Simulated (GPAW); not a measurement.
# KI (Fm-3m): dielectric function, part 2 of 2

What do local fields and a kernel do to the response of KI (Fm-3m)?

GPAW 26.7.0; PBE and many-body steps on it, plane waves.

So far. Step 3 (RPA response): The static value is 2.62. Step 4 (ALDA response): The static value is 2.89.

### 5. RPA response, local-field cutoff (8×8×8 mesh, 117 bands, screening to 5 eV, broadening 0.2 eV)

This step: linear response, RPA, on PBE, plane waves, PAW.

run.py

```python
import json
import numpy as np
from gpaw.mpi import world
from gpaw.response.df import DielectricFunction

df = DielectricFunction('full.gpw',
    ecut=5,
    nbands=117,
    eta=0.2,
    frequencies={'type': 'nonlinear', 'domega0': 0.05, 'omega2': 10.0},
    intraband=False,
    txt='df.txt')
res = {'optical': {}, 'eels': []}
for d in 'x':
    y0, y = df.get_dielectric_function(direction=d, xc='RPA', filename=None)
    res['optical'][d] = [y0.real, y0.imag, y.real, y.imag]
res['w'] = df.get_frequencies()
for q_c in [[0.5, 0, 0]]:
    res['eels'].append(df.get_eels_spectrum(q_c=q_c, xc='RPA', filename=None))

if world.rank == 0:
    with open('result.json', 'w') as f:
        json.dump(res, f, default=lambda x: x.tolist())
```

On the command line:

```bash
$ mpirun -n 8 gpaw python run.py
```

Numbers of over 12 decimals in the logs are rounded to 6 here.

The program printed:

```text
Using integrator: PointIntegrator
NonLinearFrequencyDescriptor(from 0.000 to 93.791 eV, 385 points)
Nonperiodic BCs:  [False False False]
Using integrator: PointIntegrator
NonLinearFrequencyDescriptor(from 0.000 to 93.791 eV, 385 points)
Nonperiodic BCs:  [False False False]

Calculating chi0 body with:
    Ground state adapter containing:
    Number of spins: 1
    Number of kpoints: 512
    Number of irreducible kpoints: 29
    Number of completely occupied states: 8
    Number of partially occupied states: 8
    Occupied states memory: 1.907349 M / cpu

    Linear response parametrization:
    q_c: [0.0, 0.0, 0.0]
    Number of frequency points: 385
    Planewave cutoff: 5.0
    Number of bands: 117
    Number of planewaves: 1
    Broadening (eta): 0.2
    comm.size: 8
    kncomm.size: 8
    blockcomm.size: 1

    Memory estimate of potentially large arrays:
        chi0_wGG: 0.00587463 M / cpu
Integrating chi0 body.

Symmetries of q_c:
    Direct symmetries (Uq -> q): 48
    Indirect symmetries (TUq -> q): 0
In total 48 allowed symmetries.

  [... matrices ...]
29 groups of equivalent kpoints. 94.3359375% reduction.

Integral kind: spectral function

Calculating chi0 optical extensions with:
    Ground state adapter containing:
    Number of spins: 1
    Number of kpoints: 512
    Number of irreducible kpoints: 29
    Number of completely occupied states: 8
    Number of partially occupied states: 8
    Occupied states memory: 1.907349 M / cpu

    Linear response parametrization:
    Number of frequency points: 385
    Planewave cutoff: 5.0
    Number of bands: 117
    Number of planewaves: 1
    Broadening (eta): 0.2
Integrating chi0 head and wings.

Symmetries of q_c:
    Direct symmetries (Uq -> q): 48
    Indirect symmetries (TUq -> q): 0
In total 48 allowed symmetries.

  [... matrices ...]
29 groups of equivalent kpoints. 94.3359375% reduction.

Integral kind: spectral function wings

Calculating chi0 body with:
    Ground state adapter containing:
    Number of spins: 1
    Number of kpoints: 512
    Number of irreducible kpoints: 29
    Number of completely occupied states: 8
    Number of partially occupied states: 8
    Occupied states memory: 1.907349 M / cpu

    Linear response parametrization:
    q_c: [0.5, 0.0, 0.0]
    Number of frequency points: 385
    Planewave cutoff: 5.0
    Number of bands: 117
    Number of planewaves: 2
    Broadening (eta): 0.2
    comm.size: 8
    kncomm.size: 8
    blockcomm.size: 1

    Memory estimate of potentially large arrays:
        chi0_wGG: 0.023499 M / cpu
Integrating chi0 body.

Symmetries of q_c:
    Direct symmetries (Uq -> q): 12
    Indirect symmetries (TUq -> q): 0
In total 12 allowed symmetries.

  [... matrices ...]
65 groups of equivalent kpoints. 87.3046875% reduction.

Integral kind: spectral function
```

It took 9 s on 8 MPI ranks of Intel Xeon 6975P-C (Granite Rapids), shared host; peak memory 2.1 GiB; 69 s of CPU time.

This step gave:

| Property | Result |
| --- | --- |
| ε at zero frequency | 3.210 |
| the same without local fields | 3.210 |

The static value is 3.21.

### 6. RPA response, fewer bands (8×8×8 mesh, 13 bands, screening to 50 eV, broadening 0.2 eV)

run.py, as its differences from that of step 5:

```diff
@@ -6,4 +6,4 @@
 df = DielectricFunction('full.gpw',
-    ecut=5,
-    nbands=117,
+    ecut=50,
+    nbands=13,
     eta=0.2,
@@ -17,3 +17,3 @@
 res['w'] = df.get_frequencies()
-for q_c in [[0.5, 0, 0]]:
+for q_c in []:
     res['eels'].append(df.get_eels_spectrum(q_c=q_c, xc='RPA', filename=None))
```

On the command line:

```bash
$ mpirun -n 8 gpaw python run.py
```

The program printed:

```text
Using integrator: PointIntegrator
NonLinearFrequencyDescriptor(from 0.000 to 37.914 eV, 296 points)
Nonperiodic BCs:  [False False False]
Using integrator: PointIntegrator
NonLinearFrequencyDescriptor(from 0.000 to 37.914 eV, 296 points)
Nonperiodic BCs:  [False False False]

Calculating chi0 body with:
    Ground state adapter containing:
    Number of spins: 1
    Number of kpoints: 512
    Number of irreducible kpoints: 29
    Number of completely occupied states: 8
    Number of partially occupied states: 8
    Occupied states memory: 1.907349 M / cpu

[...]
Ground state adapter containing:
    Number of spins: 1
    Number of kpoints: 512
    Number of irreducible kpoints: 29
    Number of completely occupied states: 8
    Number of partially occupied states: 8
    Occupied states memory: 1.907349 M / cpu

    Linear response parametrization:
    Number of frequency points: 296
    Planewave cutoff: 50.0
    Number of bands: 13
    Number of planewaves: 65
    Broadening (eta): 0.2
Integrating chi0 head and wings.

Symmetries of q_c:
    Direct symmetries (Uq -> q): 48
    Indirect symmetries (TUq -> q): 0
In total 48 allowed symmetries.

  [... matrices ...]
29 groups of equivalent kpoints. 94.3359375% reduction.

Integral kind: spectral function wings
```

The job ended after 4.5 s (8 MPI ranks; peak memory 2.1 GiB; 33 s of CPU time).

Numbers from this step:

```yaml
eps_at_zero_frequency: 2.449
the_same_without_local_fields: 2.764
```

### 7. RPA response, scissors (8×8×8 mesh, 117 bands, screening to 50 eV, broadening 0.2 eV)

run.py, as its differences from that of step 6:

```diff
@@ -7,3 +7,3 @@
     ecut=50,
-    nbands=13,
+    nbands=117,
     eta=0.2,
@@ -11,2 +11,3 @@
     intraband=False,
+    eshift=0.5,
     txt='df.txt')
```

On the command line:

```bash
$ mpirun -n 8 gpaw python run.py
```

The program printed:

```text
Using integrator: PointIntegrator
NonLinearFrequencyDescriptor(from 0.000 to 93.791 eV, 385 points)
Nonperiodic BCs:  [False False False]
Using integrator: PointIntegrator
NonLinearFrequencyDescriptor(from 0.000 to 93.791 eV, 385 points)
Nonperiodic BCs:  [False False False]

Calculating chi0 body with:
    Ground state adapter containing:
    Number of spins: 1
    Number of kpoints: 512
    Number of irreducible kpoints: 29
    Number of completely occupied states: 8
    Number of partially occupied states: 8
    Occupied states memory: 1.907349 M / cpu

[...]
Ground state adapter containing:
    Number of spins: 1
    Number of kpoints: 512
    Number of irreducible kpoints: 29
    Number of completely occupied states: 8
    Number of partially occupied states: 8
    Occupied states memory: 1.907349 M / cpu

    Linear response parametrization:
    Number of frequency points: 385
    Planewave cutoff: 50.0
    Number of bands: 117
    Number of planewaves: 65
    Broadening (eta): 0.2
Integrating chi0 head and wings.

Symmetries of q_c:
    Direct symmetries (Uq -> q): 48
    Indirect symmetries (TUq -> q): 0
In total 48 allowed symmetries.

  [... matrices ...]
29 groups of equivalent kpoints. 94.3359375% reduction.

Integral kind: spectral function wings
```

Elapsed: 6.8 s, on 8 MPI ranks; peak memory 2.4 GiB.

Numbers from this step:

* ε at zero frequency: 2.532
* the same without local fields: 3.074

The static value is 2.53.

### 8. RPA response, q off the mesh (8×8×8 mesh, 117 bands, screening to 30 eV, broadening 0.2 eV)

run.py, as its differences from that of step 7:

```diff
@@ -6,3 +6,3 @@
 df = DielectricFunction('full.gpw',
-    ecut=50,
+    ecut=30,
     nbands=117,
@@ -11,3 +11,2 @@
     intraband=False,
-    eshift=0.5,
     txt='df.txt')
@@ -18,3 +17,3 @@
 res['w'] = df.get_frequencies()
-for q_c in []:
+for q_c in [[0.137, 0, 0]]:
     res['eels'].append(df.get_eels_spectrum(q_c=q_c, xc='RPA', filename=None))
```

On the command line:

```bash
$ mpirun -n 8 gpaw python run.py
```

The program printed:

```text
Using integrator: PointIntegrator
NonLinearFrequencyDescriptor(from 0.000 to 93.791 eV, 385 points)
Nonperiodic BCs:  [False False False]
Using integrator: PointIntegrator
NonLinearFrequencyDescriptor(from 0.000 to 93.791 eV, 385 points)
Nonperiodic BCs:  [False False False]

Calculating chi0 body with:
    Ground state adapter containing:
    Number of spins: 1
    Number of kpoints: 512
    Number of irreducible kpoints: 29
    Number of completely occupied states: 8
    Number of partially occupied states: 8
    Occupied states memory: 1.907349 M / cpu

[...]
Number of frequency points: 385
    Planewave cutoff: 30.0
    Number of bands: 117
    Number of planewaves: 30
    Broadening (eta): 0.2
    comm.size: 8
    kncomm.size: 8
    blockcomm.size: 1

    Memory estimate of potentially large arrays:
        chi0_wGG: 5.287170 M / cpu
Integrating chi0 body.

Symmetries of q_c:
    Direct symmetries (Uq -> q): 6
    Indirect symmetries (TUq -> q): 0
In total 6 allowed symmetries.

  [... matrices ...]
120 groups of equivalent kpoints. 76.5625% reduction.

Integral kind: spectral function

--- the script ended with ---
ValueError: Requested k-point is not on the grid. Please check that your q-points of interest are commensurate with the k-point grid.
```

Run time: 16 s. Hardware: 8 MPI ranks; peak memory 2.1 GiB.

The run stopped with an error after 16 s.

The program's words: ValueError: Requested k-point is not on the grid. Please check that your q-points of interest are commensurate with the k-point grid.

The fault put into this input: q off the mesh.

### 9. The runs together

Times are wall times on 8 MPI ranks of Intel Xeon 6975P-C (Granite Rapids), shared host, good to a factor of about two.

```
                                                                                           run  ε(0)  without local fields   time
                                                                                  RPA response  2.62                  3.21   23 s
                                                                                 ALDA response  2.89                  3.21   11 s
RPA response, local-field cutoff (8×8×8 mesh, 117 bands, screening to 5 eV, broadening 0.2 eV)  3.21                  3.21    9 s
       RPA response, fewer bands (8×8×8 mesh, 13 bands, screening to 50 eV, broadening 0.2 eV)  2.45                  2.76  4.5 s
         RPA response, scissors (8×8×8 mesh, 117 bands, screening to 50 eV, broadening 0.2 eV)  2.53                  3.07  6.8 s
```

### 10. Summary of results

| Item | Value |
| --- | --- |
| RPA response | ε(0) 2.62 |
| ALDA response | ε(0) 2.89 |
| RPA response, local-field cutoff (8×8×8 mesh, 117 bands, screening to 5 eV, broadening 0.2 eV) | ε(0) 3.21 |
| RPA response, fewer bands (8×8×8 mesh, 13 bands, screening to 50 eV, broadening 0.2 eV) | ε(0) 2.45 |
| RPA response, scissors (8×8×8 mesh, 117 bands, screening to 50 eV, broadening 0.2 eV) | ε(0) 2.53 |

What this shows: In the optical limit the electronic ε(0) is 2.62, against 3.21 without local fields. ALDA response: ε(0) = 2.89. RPA response, local-field cutoff (8×8×8 mesh, 117 bands, screening to 5 eV, broadening 0.2 eV): ε(0) = 3.21. RPA response, fewer bands (8×8×8 mesh, 13 bands, screening to 50 eV, broadening 0.2 eV): ε(0) = 2.45. RPA response, scissors (8×8×8 mesh, 117 bands, screening to 50 eV, broadening 0.2 eV): ε(0) = 2.53. ε(0) converges slowly with a Γ-centred mesh, and this one is not shown settled. Unless a shift is named, the levels are those of the density functional, and only a kernel with a long-range part can bind an exciton.

[Paths, hosts, dates, memory and timing lines, banners, echoed tables and standing remarks are left out of the program output.]

[Logs are printed without paths, hosts, clocks, repeated set-up lines and the standing remarks that a program may print on its own settings, such as how far it seeks lower states.]

[Runs of the session that timed out or met a known fault of the program may be left out.]

[Hosts, paths, dates, database ids (printed as entryN), source tags and the programs' standing remarks are cut or masked in the printed files.]
